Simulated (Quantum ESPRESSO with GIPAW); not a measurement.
**ZnO (zincite): NMR parameters from first principles**

Aim: the magnetic shielding of every site in ZnO (zincite).

**The experiment.** The 67Zn shift is 236 ppm against aqueous Zn2+, in “Local structures of polar wurtzites Zn1-xMgxO studied by Raman and 67Zn/25Mg NMR spectroscopies and by total neutron scattering” (2008; arXiv:0808.0492).

Program: Quantum ESPRESSO with GIPAW 8.0dev (patched build). Level of theory: DFT, PBE, plane-wave PAW (pslibrary 1.0.0 recipes), scalar-relativistic, GIPAW; a patched development version of the program. Results are calculated unless marked as measured.

## (1) Starting point

It takes space group P6_3mc (No. 186, hexagonal). Conventional cell: a = 3.249 Å, b = 3.249 Å, c = 5.206 Å, α = 90.00°, β = 90.00°, γ = 120.00°. Nearest to Zn lie 4 O at 1.98 Å. Nearest to O lie 4 Zn at 1.98 Å. Farther neighbours and most contacts between anions are not listed.

The cell is an entry of the Crystallography Open Database.

This structure had its atoms relaxed beforehand (DFT, PBE, plane-wave PAW (pslibrary 1.0.0 recipes), Quantum ESPRESSO with GIPAW), starting from the database entry, since shieldings follow bond lengths closely.

## (2) Self-consistent run

GIPAW is a response on top of the ground state, so the wavefunctions come first. Their errors pass straight into the induced current, hence the tight threshold. No empty states are asked for: the response is solved without them. The mesh has a spacing of 0.19 Å⁻¹ at most. The PAW files were made with ld1.x from the pslibrary 1.0.0 recipes, with GIPAW reconstruction switched on.

Contents of scf.in:

```
&control
  calculation = 'scf'
  prefix = 'x'
  outdir = './tmp/'
  pseudo_dir = './'
/
&system
  ibrav = 0
  nat = 4
  ntyp = 2
  ecutwfc = 55
  ecutrho = 330
  nbnd = 18
/
&electrons
  conv_thr = 1.0d-10
  mixing_beta = 0.7
  electron_maxstep = 100
/
ATOMIC_SPECIES
  Zn 65.380 Zn.pbe-dn-kjpaw_psl.1.0.0-gipaw.UPF
  O 15.999 O.pbe-n-kjpaw_psl.1.0.0-gipaw.UPF
CELL_PARAMETERS angstrom
  3.24930800 0.00000000 0.00000000
  -1.62465400 2.81398327 0.00000000
  0.00000000 0.00000000 5.20570900
ATOMIC_POSITIONS crystal
  Zn 0.66666667 0.33333333 -0.00100052
  Zn 0.33333333 0.66666667 0.49899948
  O 0.33333333 0.66666667 0.88001052
  O 0.66666667 0.33333333 0.38001052
K_POINTS automatic
  12 12 7 0 0 0
```

Started as:

```console
> mpirun -np 4 pw.x -nk 4 -in scf.in > scf.out
```

What it wrote:

```text
using ibrav=0 with symmetry is DISCOURAGED, use correct ibrav instead

     bravais-lattice index     =            0
     lattice parameter (alat)  =       6.1403  a.u.
     unit-cell volume          =     321.2099 (a.u.)^3
     number of atoms/cell      =            4
     number of atomic types    =            2
     number of electrons       =        36.00
     number of Kohn-Sham states=           18
     kinetic-energy cutoff     =      55.0000  Ry
     charge density cutoff     =     330.0000  Ry
     scf convergence threshold =      1.0E-10
     mixing beta               =       0.7000
     number of iterations used =            8  plain     mixing
     Exchange-correlation= SLA-PW-PBX-PBC
                           (   1   4   3   4   0   0   0)
[...]
Zn               12.00    65.38000     Zn( 1.00)
     O                 6.00    15.99900     O ( 1.00)

     12 Sym. Ops. (no inversion) found ( 6 have fractional translation)
[...]
number of k points=    76
[...]
Dense  grid:    32547 G-vectors     FFT dimensions: (  36,  36,  60)

     Smooth grid:    17777 G-vectors     FFT dimensions: (  30,  30,  48)

     Check: negative core charge=   -0.000002

     Initial potential from superposition of free atoms

     starting charge      35.9926, renormalised to      36.0000
     Starting wfcs are   26 randomized atomic wfcs

     Self-consistent Calculation

     iteration #  1     ecut=    55.00 Ry     beta= 0.70
     Davidson diagonalization with overlap
     ethr =  1.00E-02,  avg # of iterations =  1.9

     total energy              =    -570.52213820 Ry
     estimated scf accuracy    <       0.68535602 Ry

     iteration #  2     ecut=    55.00 Ry     beta= 0.70
     Davidson diagonalization with overlap
     ethr =  1.90E-03,  avg # of iterations =  6.0

     total energy              =    -570.78659459 Ry
     estimated scf accuracy    <       0.67272642 Ry

     iteration #  3     ecut=    55.00 Ry     beta= 0.70
     Davidson diagonalization with overlap
     ethr =  1.87E-03,  avg # of iterations =  2.0

     total energy              =    -570.73454688 Ry
     estimated scf accuracy    <       0.14357098 Ry

[...]
c_bands:  1 eigenvalues not converged
     c_bands:  1 eigenvalues not converged
     c_bands:  2 eigenvalues not converged
[...]
c_bands: 6 eigenvalues not converged on the other pools
[...]
c_bands:  1 eigenvalues not converged
     c_bands:  1 eigenvalues not converged
     c_bands: 8 eigenvalues not converged on the other pools
[...]
total energy              =    -570.89830250 Ry
[...]
iteration # 29     ecut=    55.00 Ry     beta= 0.70
     Davidson diagonalization with overlap
     ethr =  6.66E-12,  avg # of iterations =  6.0

     total energy              =    -570.89830249 Ry
     estimated scf accuracy    <       0.00000001 Ry

     iteration # 30     ecut=    55.00 Ry     beta= 0.70
     Davidson diagonalization with overlap
     ethr =  6.66E-12,  avg # of iterations =  6.9

     The search for the lowest empty level did not converge at 2 k points, so a gap is not shown: raise nbnd to see it

     End of self-consistent calculation
     [one-electron energies left out]

!    total energy              =    -570.89830250 Ry
     total all-electron energy =     -7485.386228 Ry
     estimated scf accuracy    <          1.0E-11 Ry

     The total energy is the sum of the following terms:
     one-electron contribution =    -150.69685095 Ry
     hartree contribution      =     117.09867245 Ry
     xc contribution           =    -109.56903762 Ry
     ewald contribution        =    -217.74906060 Ry
     one-center paw contrib.   =    -209.98202577 Ry

     convergence has been achieved in  30 iterations
[...]
JOB DONE.
```

Wall time 55 s (4 MPI ranks of Arm Neoverse V2, shared host); peak memory 0.59 GiB; 3.6 min of CPU time.

It converged in 30 cycles to an estimated accuracy of 1e-11 Ry, on 76 irreducible k-points.

## (3) GIPAW: job nmr

A uniform field breaks periodicity, so gipaw.x applies it as a wave of small q and takes the limit. It solves for the first-order states, builds the induced current and gets the field at each nucleus by Biot–Savart; the PAW spheres add what the smooth waves miss near the nuclei. pawproj makes the reconstruction use the PAW data sets' own projectors.

Contents of nmr.in:

```
&inputgipaw
  job = 'nmr'
  prefix = 'x'
  tmp_dir = './tmp/'
  restart_mode = 'from_scratch'
  verbosity = 'low'
  q_gipaw = 0.01
  spline_ps = .true.
  conv_threshold = 1.0d-11
  use_nmr_macroscopic_shape = .false.
  pawproj(1) = .true.
  pawproj(2) = .true.
/
```

Started as:

```console
> mpirun -np 4 gipaw.x -in nmr.in > nmr.out
```

What it wrote:

```text
[banner, memory and clock lines left out]
[a note of our patched build left out]

     Parallelizing q-star over 1 images

     IMPORTANT: XC functional enforced from input :
     Exchange-correlation= PBE
                           (   1   4   3   4   0   0   0)
     Any further DFT definition will be discarded
     Please, verify this is what you really want

     Check: negative core charge=   -0.000002
[...]
WARNING: some symmetry operations do not permute x, y and z, so the susceptibility and the shape term are
     wrong: all shieldings move alike (in wurtzite BN nosym gave 13 and 6 ppm more at 3 and 6 points an axis).
     Run pw.x with nosym, and raise the mesh until the susceptibility stays

     alpha_pv=     36.2068 eV

     spline_ps is .false., expect some extrapolation errors

     q-space interpolation up to    66.00 Rydberg

     GIPAW job: nmr
     NMR macroscopic correction: no
[...]
Computing the magnetic susceptibility     isolve=0    ethr=  0.1000E-10
     Starting from scratch
     k-point #    1 of    76      pool #  1    cpu time:       0.6
[...]
End of magnetic susceptibility calculation

     f-sum rule (1st term):
           -22.5692         -0.0000          0.0000
             0.0000        -22.5692         -0.0000
             0.0000          0.0000        -22.5653

     f-sum rule (2nd term):
            -0.3959          0.0000          0.0000
             0.0000         -0.3959          0.0000
             0.0000          0.0000         -0.3988

     f-sum rule (should be   -22.9589):
           -22.9652         -0.0000          0.0000
             0.0000        -22.9652         -0.0000
             0.0000          0.0000        -22.9641

[... susceptibilities left out ...]
     Contributions to the NMR chemical shifts: -------------------------------

     Macroscopic shape contribution in ppm:                    0.00
             0.0000          0.0000          0.0000
             0.0000          0.0000          0.0000
             0.0000          0.0000          0.0000

     Core contribution in ppm:

     Atom  1  Zn  pos: (  0.500000  0.288675 -0.001603)  core sigma:        2275.73
     Atom  2  Zn  pos: ( -0.000000  0.577350  0.799446)  core sigma:        2275.73
     Atom  3  O   pos: ( -0.000000  0.577350  1.409863)  core sigma:         271.07
     Atom  4  O   pos: (  0.500000  0.288675  0.608814)  core sigma:         271.07

     Bare contribution in ppm:

     Atom  1  Zn  pos: (  0.500000  0.288675 -0.001603)  bare sigma:          32.68
[...]
Atom  2  Zn  pos: ( -0.000000  0.577350  0.799446)  bare sigma:          32.68
[...]
Atom  3  O   pos: ( -0.000000  0.577350  1.409863)  bare sigma:          59.01
[...]
Atom  4  O   pos: (  0.500000  0.288675  0.608814)  bare sigma:          59.01
[...]
Diamagnetic contribution in ppm:

     Atom  1  Zn  pos: (  0.500000  0.288675 -0.001603)  dia sigma:         214.36
[...]
Atom  2  Zn  pos: ( -0.000000  0.577350  0.799446)  dia sigma:         214.36
[...]
Atom  3  O   pos: ( -0.000000  0.577350  1.409863)  dia sigma:          17.18
[...]
Atom  4  O   pos: (  0.500000  0.288675  0.608814)  dia sigma:          17.18
[...]
Paramagnetic contribution in ppm:

     Atom  1  Zn  pos: (  0.500000  0.288675 -0.001603)  para sigma:         728.76
[...]
Atom  2  Zn  pos: ( -0.000000  0.577350  0.799446)  para sigma:         728.76
[...]
Atom  3  O   pos: ( -0.000000  0.577350  1.409863)  para sigma:         100.13
[...]
Atom  4  O   pos: (  0.500000  0.288675  0.608814)  para sigma:         100.13
[...]
Paramagnetic US occ-occ contribution in ppm:

     Atom  1  Zn  pos: (  0.500000  0.288675 -0.001603)  para_oo sigma:          -3.54
[...]
Atom  2  Zn  pos: ( -0.000000  0.577350  0.799446)  para_oo sigma:          -3.54
[...]
Atom  3  O   pos: ( -0.000000  0.577350  1.409863)  para_oo sigma:          -2.23
[...]
Atom  4  O   pos: (  0.500000  0.288675  0.608814)  para_oo sigma:          -2.23
[...]
Paramagnetic US L_R Q_R contribution in ppm:

     Atom  1  Zn  pos: (  0.500000  0.288675 -0.001603)  para_lq sigma:       -1805.45
[...]
Atom  2  Zn  pos: ( -0.000000  0.577350  0.799446)  para_lq sigma:       -1805.45
[...]
Atom  3  O   pos: ( -0.000000  0.577350  1.409863)  para_lq sigma:        -219.95
[...]
Atom  4  O   pos: (  0.500000  0.288675  0.608814)  para_lq sigma:        -219.95
[...]
Total NMR chemical shifts in ppm: ---------------------------------------
     (adopting the Simpson convention for anisotropy and asymmetry)-----------

     Atom  1  Zn  pos: (  0.500000  0.288675 -0.001603)  Total sigma:        1442.54
          1457.4162         -0.0000          0.0000
            -0.0000       1457.4162         -0.0000
             0.0000         -0.0000       1412.7950

     Zn      1    anisotropy:    -44.62    eta:    0.0000
[...]
Atom  2  Zn  pos: ( -0.000000  0.577350  0.799446)  Total sigma:        1442.54
[... its tensor is left out ...]
     Atom  3  O   pos: ( -0.000000  0.577350  1.409863)  Total sigma:         225.22
           220.7045          0.0000         -0.0000
             0.0000        220.7045          0.0000
            -0.0000          0.0000        234.2485

     O       3    anisotropy:     13.54    eta:    0.0000
[...]
Atom  4  O   pos: (  0.500000  0.288675  0.608814)  Total sigma:         225.22
[... its tensor is left out ...]
```

Wall time 7.3 min (4 MPI ranks); peak memory 0.28 GiB; 29 min of CPU time.

The f-sum rule is met to 0.0063 of 23.0 (0.03 %). Converged shieldings require that this miss be small, but a small miss does not prove them. gipaw.x warns that with these symmetry operations the susceptibility and the shape term are unreliable; the other terms are not touched.

From the symmetric part of each tensor, with principal values σ11 ≤ σ22 ≤ σ33: σ_iso is their mean, the span is σ33 − σ11 and the skew 3(σ_iso − σ22)/span. (gipaw.x prints an anisotropy in another convention.)

```tsv
site	atom no.	atoms in cell	σ_iso (ppm)	span (ppm)	skew
Zn	1	2	1443	45	-1.00
O	3	2	225.2	13.5	1.00
```

The macroscopic shape term is switched off. For a spherical sample the valence susceptibility of this run would add about 13 ppm to every site, a rough estimate, since the susceptibility converges slowly and lacks part of the PAW terms, above all in hexagonal and trigonal cells. Differences within the crystal don't depend on it, but shieldings of different compounds can't be compared to better than a few ppm without it.

An axis of order three or more runs through Zn and O, so two principal values coincide and the skew is ±1. In this run the largest span is that of Zn (site symmetry 3m), with principal values 1413, 1457 and 1457 ppm.

67Zn and 17O also have a quadrupolar coupling here. It is not given: on PAW files the efg job of this gipaw.x leaves out the augmentation charge of neighbouring atoms and can miss by tens of per cent.

## (4) NMR parameters by site

Covalently bonded atoms count as neighbours within 1.18 times the sum of their radii. Otherwise a cation's neighbours lie within 1.2 times its shortest bond (1.3 for large cations, each anion's radius taken off where they differ), and an anion's are the cations that count it.

```tsv
site	atom no.	atoms in cell	surroundings	bonds (Å)	σ_iso (ppm)
Zn	1	2	ZnO4	1.98 to 1.98	1443
O	3	2	bound to Zn4	1.98 to 1.98	225.2
```

## (5) Other settings and structures

Each row names what was changed: another mesh tests the sampling of the zone; another functional shows how far the paramagnetic term hangs on the exchange-correlation form; another cutoff tests the basis.

Changes of σ_iso (ppm) against the run above (PBE, cutoffs 55 and 330 Ry, mesh 12×12×7, 33 min). Times are CPU times of pw.x and gipaw.x together, on 4 MPI ranks of Arm Neoverse V2, shared host; on a shared host they are rough. A run is marked as doubtful where the f-sum miss passes 0.015 electrons, or that much for each three atoms in larger cells (with Tl, Pb, Hg, Bi or Sn a third of that, or a mesh spacing over 0.26 Å⁻¹), or where the susceptibility is unphysically large.

```tsv
run	CPU time	f-sum miss	Zn	O
mesh 16×16×9	61 min	0.0018	-7.5	+14.5
LDA	29 min	0.0079	-44.8	-23.0
cutoffs 40 and 330 Ry (coarse on purpose)	17 min	0.011	-2.1	-0.8
mesh 8×8×4 (marked)	13 min	0.042	+51.4	-106.4
Wu-Cohen	27 min	0.0087	-21.0	-19.0
```

The largest move is -106.4 ppm, on O, from mesh 8×8×4.

## (6) A bad input

One more run, with a slip of the kind that is easily made.

scf.in, as its differences from that of step 2:

```diff
@@ -15,3 +15,3 @@
 &electrons
-  conv_thr = 1.0d-10
+  conv_thr = 1.0d-04
   mixing_beta = 0.7
```

Started as:

```console
> mpirun -np 4 pw.x -nk 4 -in scf.in > scf.out
```

This SCF reached its threshold; then the response:

nmr.in is that of step 3.

Started as:

```console
> mpirun -np 4 gipaw.x -in nmr.in > nmr.out
```

What it wrote:

```text
[banner, memory and clock lines left out]
[a note of our patched build left out]

     Parallelizing q-star over 1 images

     IMPORTANT: XC functional enforced from input :
     Exchange-correlation= PBE
                           (   1   4   3   4   0   0   0)
     Any further DFT definition will be discarded
     Please, verify this is what you really want

     Check: negative core charge=   -0.000002
[...]
WARNING: some symmetry operations do not permute x, y and z, so the susceptibility and the shape term are
     wrong: all shieldings move alike (in wurtzite BN nosym gave 13 and 6 ppm more at 3 and 6 points an axis).
     Run pw.x with nosym, and raise the mesh until the susceptibility stays

     alpha_pv=     36.2048 eV

     spline_ps is .false., expect some extrapolation errors

     q-space interpolation up to    66.00 Rydberg

     GIPAW job: nmr
     NMR macroscopic correction: no
[...]
Computing the magnetic susceptibility     isolve=0    ethr=  0.1000E-10
     Starting from scratch
[...]
Paramagnetic US L_R Q_R contribution in ppm:

     Atom  1  Zn  pos: (  0.500000  0.288675 -0.001603)  para_lq sigma:       -1805.41
[...]
Atom  2  Zn  pos: ( -0.000000  0.577350  0.799446)  para_lq sigma:       -1805.41
[...]
Atom  3  O   pos: ( -0.000000  0.577350  1.409863)  para_lq sigma:        -219.80
[...]
Atom  4  O   pos: (  0.500000  0.288675  0.608814)  para_lq sigma:        -219.80
[...]
Total NMR chemical shifts in ppm: ---------------------------------------
     (adopting the Simpson convention for anisotropy and asymmetry)-----------

     Atom  1  Zn  pos: (  0.500000  0.288675 -0.001603)  Total sigma:        1443.43
[...]
Zn      1    anisotropy:    -44.67    eta:    0.0000
[...]
Atom  2  Zn  pos: ( -0.000000  0.577350  0.799446)  Total sigma:        1443.43
[...]
Atom  3  O   pos: ( -0.000000  0.577350  1.409863)  Total sigma:         223.31
[...]
O       3    anisotropy:     13.47    eta:    0.0000
[...]
Atom  4  O   pos: (  0.500000  0.288675  0.608814)  Total sigma:         223.31
[...]
```

The job ended after 6.7 min (4 MPI ranks; peak memory 0.28 GiB; 27 min of CPU time).

The run ends without an error, but the fault (a loose SCF threshold) moves σ_iso of O by -1.9 ppm (both without the shape term); the f-sum rule is missed by 0.012 electrons. Its numbers are not to be used. Errors of the ground-state wavefunctions pass into the induced current.

## (7) Comparison with the measured values

Without a fitted line the measured shift still tests the calculation: for an exact theory σ + δ is one number for all compounds of a nucleus, up to the shape term, which is left out of σ and differs by some ppm between compounds.

```tsv
nucleus, site	σ_iso (ppm)	measured δ (ppm)	σ + δ (ppm)	σ + δ of other compounds, same level
67Zn, Zn	1443	236	1679	ZnS 1617
```

## (8) What came out

- 67Zn shielding without shape term: 1443 ppm
- 17O shielding without shape term: 225.2 ppm

**Reading.** 67Zn has one site (ZnO4), with isotropic shielding 1443 ppm (shape term left out). A shift needs a reference, δ = σ_ref − σ, fixed on measured compounds; for 67Zn of this kind at this level too few were at hand, or they scattered too widely about a line, so none is given. For 67Zn, σ + δ is 1679 ppm here and 1617 ppm in ZnS: with that reference and slope one the shift would be off by -61 ppm. Going to mesh 16×16×9 changes no isotropic shielding by more than 14.5 ppm, a first measure of the error left in that respect. A higher cutoff was not carried through on these files. The cheaper run with cutoffs 40 and 330 Ry takes about 50 % of the time and is off by 2.1 ppm on Zn. The largest change with the functional is 44.8 ppm in absolute shielding; part of that drops out once each functional has its own reference line. This build of gipaw.x prints that it is not audited and that its numbers are no references by themselves. It also reports spline_ps as false although the input sets it; why was not traced. pw.x warned of eigenvalues not converged in some cycles of 3 ground-state runs, which then met the threshold.

[Banner, clock, file and message-heading lines were taken out of the pw.x and gipaw.x logs.]

[Logs are printed without paths, hosts, clocks, repeated set-up lines and the standing remarks that a program may print on its own settings, such as how far it seeks lower states.]

[Hosts, paths, dates, database ids (printed as entryN), source tags and the programs' standing remarks are cut or masked in the printed files.]

[Where no reference line passes its bar on scatter, no shift is given, so a measured shift of this compound may stand uncompared.]
